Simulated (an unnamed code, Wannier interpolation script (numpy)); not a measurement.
# ZnPt: Hall response under strain, part 2 of 2

Aim: follow the Hall conductivities of ZnPt as the cell is strained.

unnamed code; PBE, plane waves, spinors with spin–orbit coupling; Wannier interpolation.

So far, spin Hall conductivity: step 4 (interpolation on dense meshes) 289; step 7 (Berry-phase sums) 259.

### Step 8. The state with spin–orbit coupling, the unnamed code

Level of this step: PBE plane-wave DFT on spinors with spin-orbit coupling, PAW potentials (unnamed code).

The cell is changed (axial strain +0.040, counted from the unstrained cell), and the chain is run anew.

The cell differs from the one that the last finished run ended in (a 2.756 → 2.808 Å, b 2.756 → 2.808 Å, c 3.791 → 3.650 Å).

The input, input.yaml:

```yaml
crystal:
  lattice:
    - [2.80838306, 0.0, 0.0]
    - [0.0, 2.80838306, 0.0]
    - [0.0, 0.0, 3.6504]
  atoms:
    - { symbol: Zn, position: [0.5, 0.5, 0.5] }
    - { symbol: Pt, position: [0.0, 0.0, 0.0] }
kpoints:
  mp_grid: { grid: [7, 7, 6] }
  band_path:
    path:
      - [0.0, 0.0, 0.0]
      - [0.0, 0.5, 0.0]
      - [0.5, 0.5, 0.0]
      - [0.0, 0.0, 0.0]
      - [0.0, 0.0, 0.5]
      - [0.0, 0.5, 0.5]
    npoints: 15
scf:
  occupations: { method: fermi_dirac, width: 0.05 }
  n_extra_bands: 16
  max_iter: 120
hamiltonian:
  xc: pbe
magnetization:
  noncollinear: true
  spin_orbit: true
output:
  write_bands: true
  eigenvalues: true
checkpoint:
  write: ck
```

Launch:

```bash
$ dft run input.yaml --threads 4 --pin off --max-ram 9216MiB --backend cpu --events-out ev --progress --plain --runs-dir out
```

Numbers of over 12 decimals in the logs are rounded to 6 here.

Log:

```text
[...]
Crystal: 2 atoms, lattice volume = 28.791 Å³
Basis set: ecut = 420 eV, 545 PW (Γ)
Bands: 46, of which v1, the nominal top of the filled ones, is band 30 counted from 1 (29 counted from 0)
Symmetry: 16 space group operations + 16 with time reversal
[...]
k-points: 40 of 294
Projection manifold: j_resolved (fully-relativistic pseudo-atomic orbitals)
[...]
k-point 0: bands = [... 26 lower, 16.6053, 16.6053, 17.5184, 17.5184, 19.4518, 19.4518, 25.8528, 25.8528, ... 12 higher]
  k-point 1: bands = [... 26 lower, 16.4493, 16.4493, 17.4601, 17.4601, 18.0455, 18.0455, 27.1732, 27.1732, ... 12 higher]
  k-point 2: bands = [... 26 lower, 16.1298, 16.1298, 16.5243, 16.5243, 17.3796, 17.3796, 29.0703, 29.0703, ... 12 higher]
  k-point 39: bands = [... 26 lower, 17.8383, 17.8383, 20.8572, 20.8572, 21.1532, 21.1532, 22.4253, 22.4253, ... 12 higher]
[key lines of the parts left out:]
SCF converged after 8 iterations
Magnetization: |M| = 0.0000 μB,  M = (+0.0000, +0.0000, +0.0000) μB
Free energy (F): -15877.771615 eV
Fermi energy:    18.051758 eV
```

Run time: 3.7 s. Hardware: 4 threads of AMD EPYC 7R13 (Zen 3), shared host; peak memory 0.64 GiB; 14 s of CPU time.

This step gave:

```
Fermi energy : 18.05 eV
```

The run, held to time reversal, converged; its Fermi energy lies at 18.05 eV on this program's zero.

### Step 9. Overlaps and projections

The Wannier step is made anew for this run.

Trial orbitals: Zn 4s, Zn 4p, Zn 3d, Pt 6s, Pt 6p and Pt 5d (36 spinor functions). The windows are counted from the Fermi energy of the run before: outer to 42.0 eV above it, frozen to 3.0 eV.

input.yaml, the sections that differ from step 8:

```yaml
kpoints:
  mp_grid: { grid: [7, 7, 6] }
checkpoint:
  read: ck
output:
  wannier:
    kmesh: [5, 5, 4]
    projections:
      - { species: Zn, l: s, shell: 4 }
      - { species: Zn, l: p, shell: 4 }
      - { species: Zn, l: d, shell: 3 }
      - { species: Pt, l: s, shell: 6 }
      - { species: Pt, l: p, shell: 6 }
      - { species: Pt, l: d, shell: 5 }
    seedname: w
    disentanglement: { window: [7.44, 60.09], frozen_window: [7.44, 21.05] }
# crystal, scf, hamiltonian, magnetization: as in step 8
```

Log:

```text
[...]
Crystal: 2 atoms, lattice volume = 28.791 Å³
Basis set: ecut = 420 eV, 545 PW (Γ)
Bands: 46, of which v1, the nominal top of the filled ones, is band 30 counted from 1 (29 counted from 0)
Symmetry: 16 space group operations + 16 with time reversal
[...]
k-points: 40 of 294
Projection manifold: j_resolved (fully-relativistic pseudo-atomic orbitals)
[...]
k-point 0: bands = [... 26 lower, 16.6054, 16.6054, 17.5184, 17.5184, 19.4518, 19.4518, 25.8528, 25.8528, ... 12 higher]
  k-point 1: bands = [... 26 lower, 16.4493, 16.4493, 17.4601, 17.4601, 18.0455, 18.0455, 27.1732, 27.1732, ... 12 higher]
  k-point 2: bands = [... 26 lower, 16.1299, 16.1299, 16.5244, 16.5244, 17.3797, 17.3797, 29.0703, 29.0703, ... 12 higher]
  k-point 39: bands = [... 26 lower, 17.8384, 17.8384, 20.8572, 20.8572, 21.1532, 21.1532, 22.4253, 22.4253, ... 12 higher]
[key lines of the parts left out:]
SCF converged after 3 iterations
Magnetization: |M| = 0.0000 μB,  M = (+0.0000, +0.0000, +0.0000) μB
Free energy (F): -15877.771615 eV
Fermi energy:    18.051787 eV
```

It took 12 s on 4 threads; peak memory 0.9 GiB; 39 s of CPU time.

The run wrote the overlaps, projections and energies for the next step.

### Step 10. Berry-phase sums

The script again builds its own model from the overlaps and sums it.

The input, berry.in:

```
seed = w
model = projections
fermi_energy = 18.05176
temperature = 100
threads = 4
electrons = 22
meshes = 20 20 16  40 40 32  65 65 52
reduce_mesh = true
outer_window = 7.44 58.18
frozen_window = 7.44 21.05
subspace_iterations = 15
spread_steps = 150
start = atomic
broadening = 0.1
bands_file = bands.tsv
path = 0 0 0  0 0.5 0  0.5 0.5 0  0 0 0  0 0 0.5  0 0.5 0.5
check_window = 1.5
```

Launch:

```bash
$ python berry.py berry.in
```

Log:

```text
Wannier interpolation of Berry-phase quantities

 bands 80, functions 36, k-points 100 (5 5 4), neighbours 6
 states in the outer window: 64 to 70; frozen: 22 to 24
 subspace: Omega_I = 23.1705 A^2 after 15 iterations; least singular value of the projections 8.64e-02; spread descent 150 steps; share on the trial orbitals 0.9911
 total spread 29.3460 A^2
   n      centre (A)                     spread (A^2)
   1    1.9526    1.4232    1.8242     0.8062
   2    0.8552    1.4164    1.8246     0.8061
   3    1.4059    1.4120    1.3203     0.8251
   4    1.4027    1.4210    2.3329     0.8285
   5    0.8528    1.4129    1.8214     0.7967
   6    1.9584    1.4166    1.8258     0.7975
[...]
sums are averaged over 32 operations of the point group (16 with time reversal)
 Fermi level of the model for 22 electrons at 100 K: 17.9563 eV (-95 meV from the typed one)

 bands on the path within 1.5 eV of the Fermi level: miss against the run's own, r.m.s. 18.7 meV, largest 80 meV (438 levels)
 model ready after 19 s

 anomalous Hall conductivity at the Fermi level (S/cm)
   mesh            T = 0: yz          zx          xy    |  T: yz          zx          xy       seconds   points summed
   20   20   16          0.0         0.0         0.0  |         0.0         0.0         0.0       3.7      6400
   40   40   32          0.0         0.0         0.0  |         0.0         0.0         0.0       4.4      7500
   65   65   52          0.0         0.0         0.0  |         0.0         0.0         0.0      11.2     19600
 mesh 20 20 16: spin Hall z:xy x:yz y:zx     257.3     462.6     430.1; orbital    -351.8    -431.4     665.4; Nernst   0.000   0.000   0.000
 mesh 40 40 32: spin Hall z:xy x:yz y:zx     239.1     460.4     455.0; orbital    -337.9    -436.8     676.8; Nernst   0.000   0.000   0.000
 mesh 65 65 52: spin Hall z:xy x:yz y:zx     240.5     458.6     453.0; orbital    -340.5    -430.9     673.4; Nernst   0.000   0.000   0.000
 largest part removed by the averaging on the shifted mesh 20 20 16 (noise of model and mesh): ahc 2, shc 18, ohc 13

 at the Fermi level, T = 100 K: states below 22.001, density of states 0.486 /eV a cell
[...]
plasma energies xx yy zz (eV):    6.765    6.765    7.518
[...]
spin Hall conductivity ((hbar/e) S/cm); rows current, columns field
   x         0.0        0.0        0.0
             0.0        0.0      458.6
             0.0     -453.0        0.0
   y         0.0        0.0     -458.6
             0.0        0.0        0.0
           453.0        0.0        0.0
   z         0.0      240.5        0.0
          -240.5        0.0        0.0
             0.0        0.0        0.0
 orbital (atom-centred) Hall conductivity ((hbar/e) S/cm); rows current, columns field
   x         0.0        0.0        0.0
             0.0        0.0     -430.9
             0.0     -673.4        0.0
   y         0.0        0.0      430.9
             0.0        0.0        0.0
           673.4        0.0        0.0
   z         0.0     -340.5        0.0
           340.5        0.0        0.0
             0.0        0.0        0.0
[...]
done after 39 s
```

It took 39 s on 4 threads; peak memory 0.44 GiB; 1.7 min of CPU time.

Counting electrons on the dense mesh moves the Fermi energy by -95 meV from the typed one; the mesh and smearing of the self-consistent run and the miss of the model all enter. All sums of the script use the moved value.

The model follows the run's bands within 1.5 eV of the Fermi energy to 19 meV r.m.s. and 80 meV at worst, inside the 50 and 400 meV that were set as limits.

On the meshes from coarse to fine the spin Hall component z:xy at 100 K reads 257, 239 and 240 (hbar/e) S/cm. The last step changes it by under 1 %, so at the Fermi energy the sum has settled for this model.

### Step 11. Trends

```
                run  spin Hall conductivity ((hbar/e) S/cm)  miss along the path near the Fermi energy, r.m.s. (eV)  core-minutes
         unstrained                                     289                                                  0.0203           3.6
axial strain +0.080                                     259                                                  0.0226           3.7
axial strain +0.040                                     240                                                  0.0187           3.7
```

The runs together, line y:zx. Spin Hall conductivity, y:zx against shift of the Fermi energy, zero at the neutral filling; values in (hbar/e) S/cm:

```
shift of the Fermi energy (eV)  unstrained  axial strain +0.080  axial strain +0.040
                         -1.50        1302                 1321                 1374
                         -1.35        1352                 1310                 1450
                         -1.20        1407                 1245                 1314
                         -1.05        1335                 1188                 1206
                         -0.95        1204                 1116                 1150
                         -0.80         943                  999                  994
                         -0.65         761                  884                  831
                         -0.50         644                  752                  677
                         -0.35         564                  642                  567
                         -0.20         506                  543                  508
                         -0.05         467                  474                  462
                          0.00         458                  457                  453
                          0.05         452                  440                  429
                          0.20         452                  401                  403
                          0.35         432                  364                  388
                          0.50         409                  338                  390
                          0.65         389                  328                  384
                          0.80         372                  339                  367
                          0.95         358                  339                  361
                          1.05         340                  327                  325
                          1.20         334                  318                  319
                          1.35         320                  300                  303
                          1.50         311                  281                  287
```

The three components z:xy, x:yz and y:zx, in (ħ/e) S/cm:

```
                run  z:xy  x:yz  y:zx
         unstrained   289   528   458
axial strain +0.080   259   447   457
axial strain +0.040   240   459   453
```

### Step 12. What came out

```yaml
spin_hall_conductivity_z_xy_unstrained: 289 (hbar/e) S/cm
spin_hall_conductivity_z_xy_axial_strain_plus_0p080: 259 (hbar/e) S/cm
spin_hall_conductivity_z_xy_axial_strain_plus_0p040: 240 (hbar/e) S/cm
```

The component that moves most, x:yz, spans 447 to 528 (ħ/e) S/cm over the 3 runs whose values stand, and z:xy spans 240 to 289. Atoms moved with the cell and were not relaxed. Axial strain changes the main axis by the stated share at fixed volume. Only the intrinsic part is computed; wherever there are carriers, scattering adds side-jump and skew parts of either sign.

[Logs and program files are shortened in this print: banners, set-up blocks, solver, clock and traceback lines can be left out without a mark of their own.]

[Logs are printed without paths, hosts, clocks, repeated set-up lines and the standing remarks that a program may print on its own settings, such as how far it seeks lower states.]

[Hosts, paths, dates, database ids (printed as entryN), source tags and the programs' standing remarks are cut or masked in the printed files.]

[Where a cell is said to come from a database of computed structures, the database is the Materials Project.]

[Lattice constants of own cells that a recipe calls measured were typed without a cited source.]
